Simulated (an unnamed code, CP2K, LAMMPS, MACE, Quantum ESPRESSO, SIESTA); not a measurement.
# Amorphous 92HfO2-8Y2O3 (mol %) (79 atoms): one relaxed cell, several methods

Aim: relax amorphous 92HfO2-8Y2O3 (mol %) (79 atoms), then compare forces, pressure and levels from several programs at that geometry.

All numbers are calculated, not measured.

### Step 1. The cell

The cell holds 79 atoms (23 Hf, 4 Y and 52 O), with edges of 10.35, 10.35 and 10.35 Å. Recipe: 79 atoms (23 Zr, 4 Er, 52 O) placed at random at 5.39 g/cm³, melted at 5000 K for 10 ps at fixed volume with the Morse and Coulomb pair potential with partial charges (Pedone, Malavasi, Menziani, Cormack and Segre, J. Phys. Chem. B 110, 11780 (2006)). Quenched from 5000 K to 300 K at 50 K/ps and fixed volume, held 5 ps, then minimised at fixed cell. Then Zr was replaced by Hf, Er was replaced by Y (the potential has no terms for the new elements, so the cell is a start for a DFT relaxation). Then the atoms were relaxed with MACE MPA-0 medium in the fixed cell. Then the atoms were relaxed with CP2K double zeta, PBE.

### Step 2. The relaxation

CP2K double zeta (DZVP-MOLOPT-SR, GTH-PBE potentials, 480 Ry; k-points Γ) took 23 geometry steps and reached its thresholds. It started from the geometry that MACE MPA-0 medium had relaxed.

```tsv
	before	after
energy (meV/atom)	0	-4.1
Hf-O bonds under 2.82 Å	140 at 2.149 Å	139 at 2.142 Å
Y-O bonds under 3.00 Å	23 at 2.375 Å	23 at 2.379 Å
```

Atoms moved by 0.05 Å r.m.s. and 0.14 Å at most, with the common shift taken off.

### Step 3. Structure of the relaxed cell

Density 7.93 g/cm³, 14.04 Å³ an atom.

g(r), total and by pair (bins of 0.2 Å):

```tsv
r (Å)	total	O-O	O-Hf	O-Y	Hf-Hf	Hf-Y	Y-Y
1.90	0.11	0.00	0.29	0.00	0.00	0.00	0.00
2.10	3.58	0.00	9.00	1.83	0.00	0.00	0.00
2.30	0.88	0.00	1.51	4.47	0.00	0.00	0.00
2.50	0.56	0.70	0.36	1.71	0.00	0.00	0.00
2.70	0.94	2.09	0.05	0.30	0.00	0.00	0.00
2.90	1.28	2.73	0.18	0.50	0.00	0.00	0.00
3.10	0.93	1.90	0.12	0.22	0.34	0.48	0.00
3.30	0.99	1.29	0.30	0.40	2.64	2.14	0.00
3.50	0.71	0.83	0.45	0.17	1.38	1.56	0.00
3.70	0.87	0.52	0.85	0.62	2.45	2.42	0.00
3.90	1.06	0.58	1.07	1.38	2.42	3.44	0.00
4.10	1.08	1.05	0.94	0.77	1.91	1.40	3.24
4.30	1.02	0.64	1.44	2.08	0.28	1.03	0.00
4.50	1.05	0.69	1.57	1.46	0.57	0.00	0.00
4.70	1.10	0.77	1.67	0.77	0.45	1.28	0.00
4.90	1.09	1.04	1.26	1.25	0.76	0.40	0.00
5.10	0.91	0.98	0.88	1.15	0.52	0.90	2.14
```

Bonds by pair of elements; cutoffs follow the first minimum of g(r), held within bounds set by covalent radii, and pairs that aren't listed don't count as bonded:

```tsv
pair A-B	cutoff (Å)	bonds	mean length (Å)	spread (Å)	shortest (Å)	B about A	A about B
O-Hf	2.82	139	2.14	0.133	1.91	2.67	6.04
O-Y	3	23	2.38	0.215	2.15	0.442	5.75
```

How many atoms have how many bonded neighbours:

```tsv
element	mean	3	4	5	6	7
Hf	6.04	0	0	2	18	3
O	3.12	46	6	0	0	0
Y	5.75	0	0	2	1	1
```

Bond angles, per cent of each kind in bins of 5°:

```tsv
angle (°)	O-Hf-O	Hf-O-Hf	O-Y-O	Hf-O-Y
60–65	0.6	0.0	1.8	0.0
65–70	2.0	0.0	8.9	0.0
70–75	7.4	0.0	14.3	0.0
75–80	11.0	0.0	5.4	0.0
80–85	10.5	0.0	1.8	0.0
85–90	13.9	1.6	14.3	2.0
90–95	9.3	4.9	7.1	4.0
95–100	6.2	13.8	5.4	18.0
100–105	4.8	15.4	1.8	24.0
105–110	4.2	7.3	1.8	6.0
110–115	2.8	6.5	1.8	10.0
115–120	3.1	3.2	5.4	14.0
120–125	1.4	11.4	5.4	4.0
125–130	0.6	6.5	3.6	4.0
130–135	1.4	7.3	1.8	10.0
135–140	1.7	9.8	7.1	0.0
140–145	3.7	3.2	1.8	0.0
145–150	0.9	4.1	5.4	0.0
150–155	4.2	2.4	0.0	4.0
155–160	3.4	1.6	3.6	0.0
160–165	2.3	0.8	0.0	0.0
165–170	1.7	0.0	0.0	0.0
170–175	1.7	0.0	1.8	0.0
175–180	1.1	0.0	0.0	0.0
```

Bond angles (no mean is given where the spread exceeds 20°):

```tsv
angle	count	mean (°)	spread (°)
O-Hf-O	353	-	-
Hf-O-Hf	123	118	18.2
O-Y-O	56	-	-
Hf-O-Y	50	111	14.4
Y-O-Y	1	118	0
```

Bond length by coordination (bonds to H left out):

```tsv
element	coordination	atoms	mean bond length (Å)
Hf	5	2	2.08
Hf	6	18	2.13
Hf	7	3	2.23
O	3	46	2.15
O	4	6	2.33
Y	5	2	2.27
Y	6	1	2.36
Y	7	1	2.55
```

First main peaks of g(r), for some of the pairs, lie near 2.9 Å (O-O), 2.1 Å (O-Hf) and 2.3 Å (O-Y). By these cutoffs 78 % of Hf atoms have 6, 88 % of O atoms have 3 and 50 % of Y atoms have 5 bonded neighbours.

### Step 4. The plane-wave reference

Quantum ESPRESSO 7.5: Kohn-Sham DFT, PBE, SSSP efficiency 1.3.0 pseudopotentials, plane waves. Its input for the relaxed cell:

```
&control
  calculation = 'scf'
  pseudo_dir = './pseudo'
  outdir = './tmp'
  disk_io = 'none'
  tprnfor = .true.
  tstress = .true.
/
&system
  ibrav = 0
  nat = 79
  ntyp = 3
  ecutwfc = 60
  ecutrho = 480
  nosym = .true.
  occupations = 'smearing'
  smearing = 'fd'
  degauss = 0.003675
/
&electrons
  conv_thr = 4.0e-07
  electron_maxstep = 100
  mixing_beta = 0.4
  mixing_mode = 'plain'
  diagonalization = 'david'
/
ATOMIC_SPECIES
Hf 178.490 Hf.upf
Y 88.906 Y.upf
O 15.999 O.upf
CELL_PARAMETERS angstrom
10.35020 0.00000 0.00000
0.00000 10.35020 0.00000
0.00000 0.00000 10.35020
ATOMIC_POSITIONS crystal
Hf 0.03933 0.79978 0.04702
Hf 0.51103 0.74280 0.09353
Hf 0.77363 0.61376 0.97024
[... 74 atom lines left out ...]
O 0.43086 0.54148 0.06363
O 0.29866 0.14195 0.88991
K_POINTS gamma
```

Wall time 3.6 min (4 MPI ranks of Arm Neoverse V2, shared host); peak memory 3.6 GiB.

### Step 5. Side by side

CPU times are from a shared host and are rough.

| level | basis or training data | k-points | own r.m.s. force (meV/Å) | difference from the reference (meV/Å) | pressure (GPa) | Kohn-Sham gap (eV) | CPU time | memory (GiB) |
| --- | --- | --- | --- | --- | --- | --- | --- | --- |
| QE, PBE | plane waves, SSSP efficiency, 60/480 Ry | Γ | 124 | - | -5.06 | 3.50 | 14 min | 3.6 |
| CP2K triple zeta, PBE | TZV2P-UZH, GTH-PBE potentials, 600 Ry | Γ | 67 | 108 | -7.65 | 3.53 | - | - |
| SIESTA DZP, PBE | DZP orbitals, shift 0.01 Ry, mesh 400 Ry | Γ | 223 | 124 | -3.51 | 3.48 | - | - |
| MACE MPA-0 medium | trained on PBE(+U) plane-wave data | - | 147 | 105 | -4.93 | - | - | - |

The gap is the spacing of the highest filled and lowest empty Kohn-Sham level on the mesh; a dash marks partly filled levels, a spacing under 0.15 eV or a method without such levels.

### Step 6. What came out

Relaxation in the fixed cell lowers the energy by 4 meV/atom at its own level and moves atoms by up to 0.14 Å. By the cutoffs of the final cell 0 bonds formed and 1 was lost, leaving 162. The reference finds an r.m.s. force of 124 meV/Å there and a pressure of -5.06 GPa, at a geometry that CP2K double zeta made.

Forces differ from the reference's by 105 meV/Å (MACE MPA-0 medium), 108 meV/Å (CP2K triple zeta, PBE) and 124 meV/Å (SIESTA DZP, PBE). CP2K double zeta is at its own minimum here, so the reference's force is itself a measure of how the two differ. Pressures lie +0.1 GPa (MACE MPA-0 medium), -2.6 GPa (CP2K triple zeta, PBE) and +1.6 GPa (SIESTA DZP, PBE) from the reference's. The highest filled and lowest empty levels lie 3.50 eV apart in the reference, against 3.53 eV in CP2K triple zeta, PBE and 3.48 eV in SIESTA DZP, PBE. By these cutoffs 78 % of Hf atoms have 6, 88 % of O atoms have 3 and 50 % of Y atoms have 5 bonded neighbours.

**Limits.** The density was set by the recipe and held. One sample of a disordered cell; defect or tail levels can set the gap. Gaps are read on the mesh, which holds the band edges only if they fold onto it, and semilocal functionals tend to put them under measured ones. The quench rate of 50 K/ps is many orders above laboratory rates, so the cell is likely richer in defects and strain than a real sample. The reference samples only Γ, in a cell whose shortest periodic width is 10 Å. Spin–orbit coupling is left out, which matters for the levels of the heavy elements. The plane-wave runs aren't exact: their cutoffs and mesh weren't converged further here. SIESTA's automatically made basis is far from complete, and its potentials were converted by us (checked for H, C, O, Si, Ge and Ca alone). Where levels are smeared, the DFT runs use Fermi–Dirac occupations at 580 K (0.05 eV), and energies are free energies.

[Logs are printed without paths, hosts, clocks, repeated set-up lines and the standing remarks that a program may print on its own settings, such as how far it seeks lower states.]

[Hosts, paths, dates, database ids (printed as entryN), source tags and the programs' standing remarks are cut or masked in the printed files.]
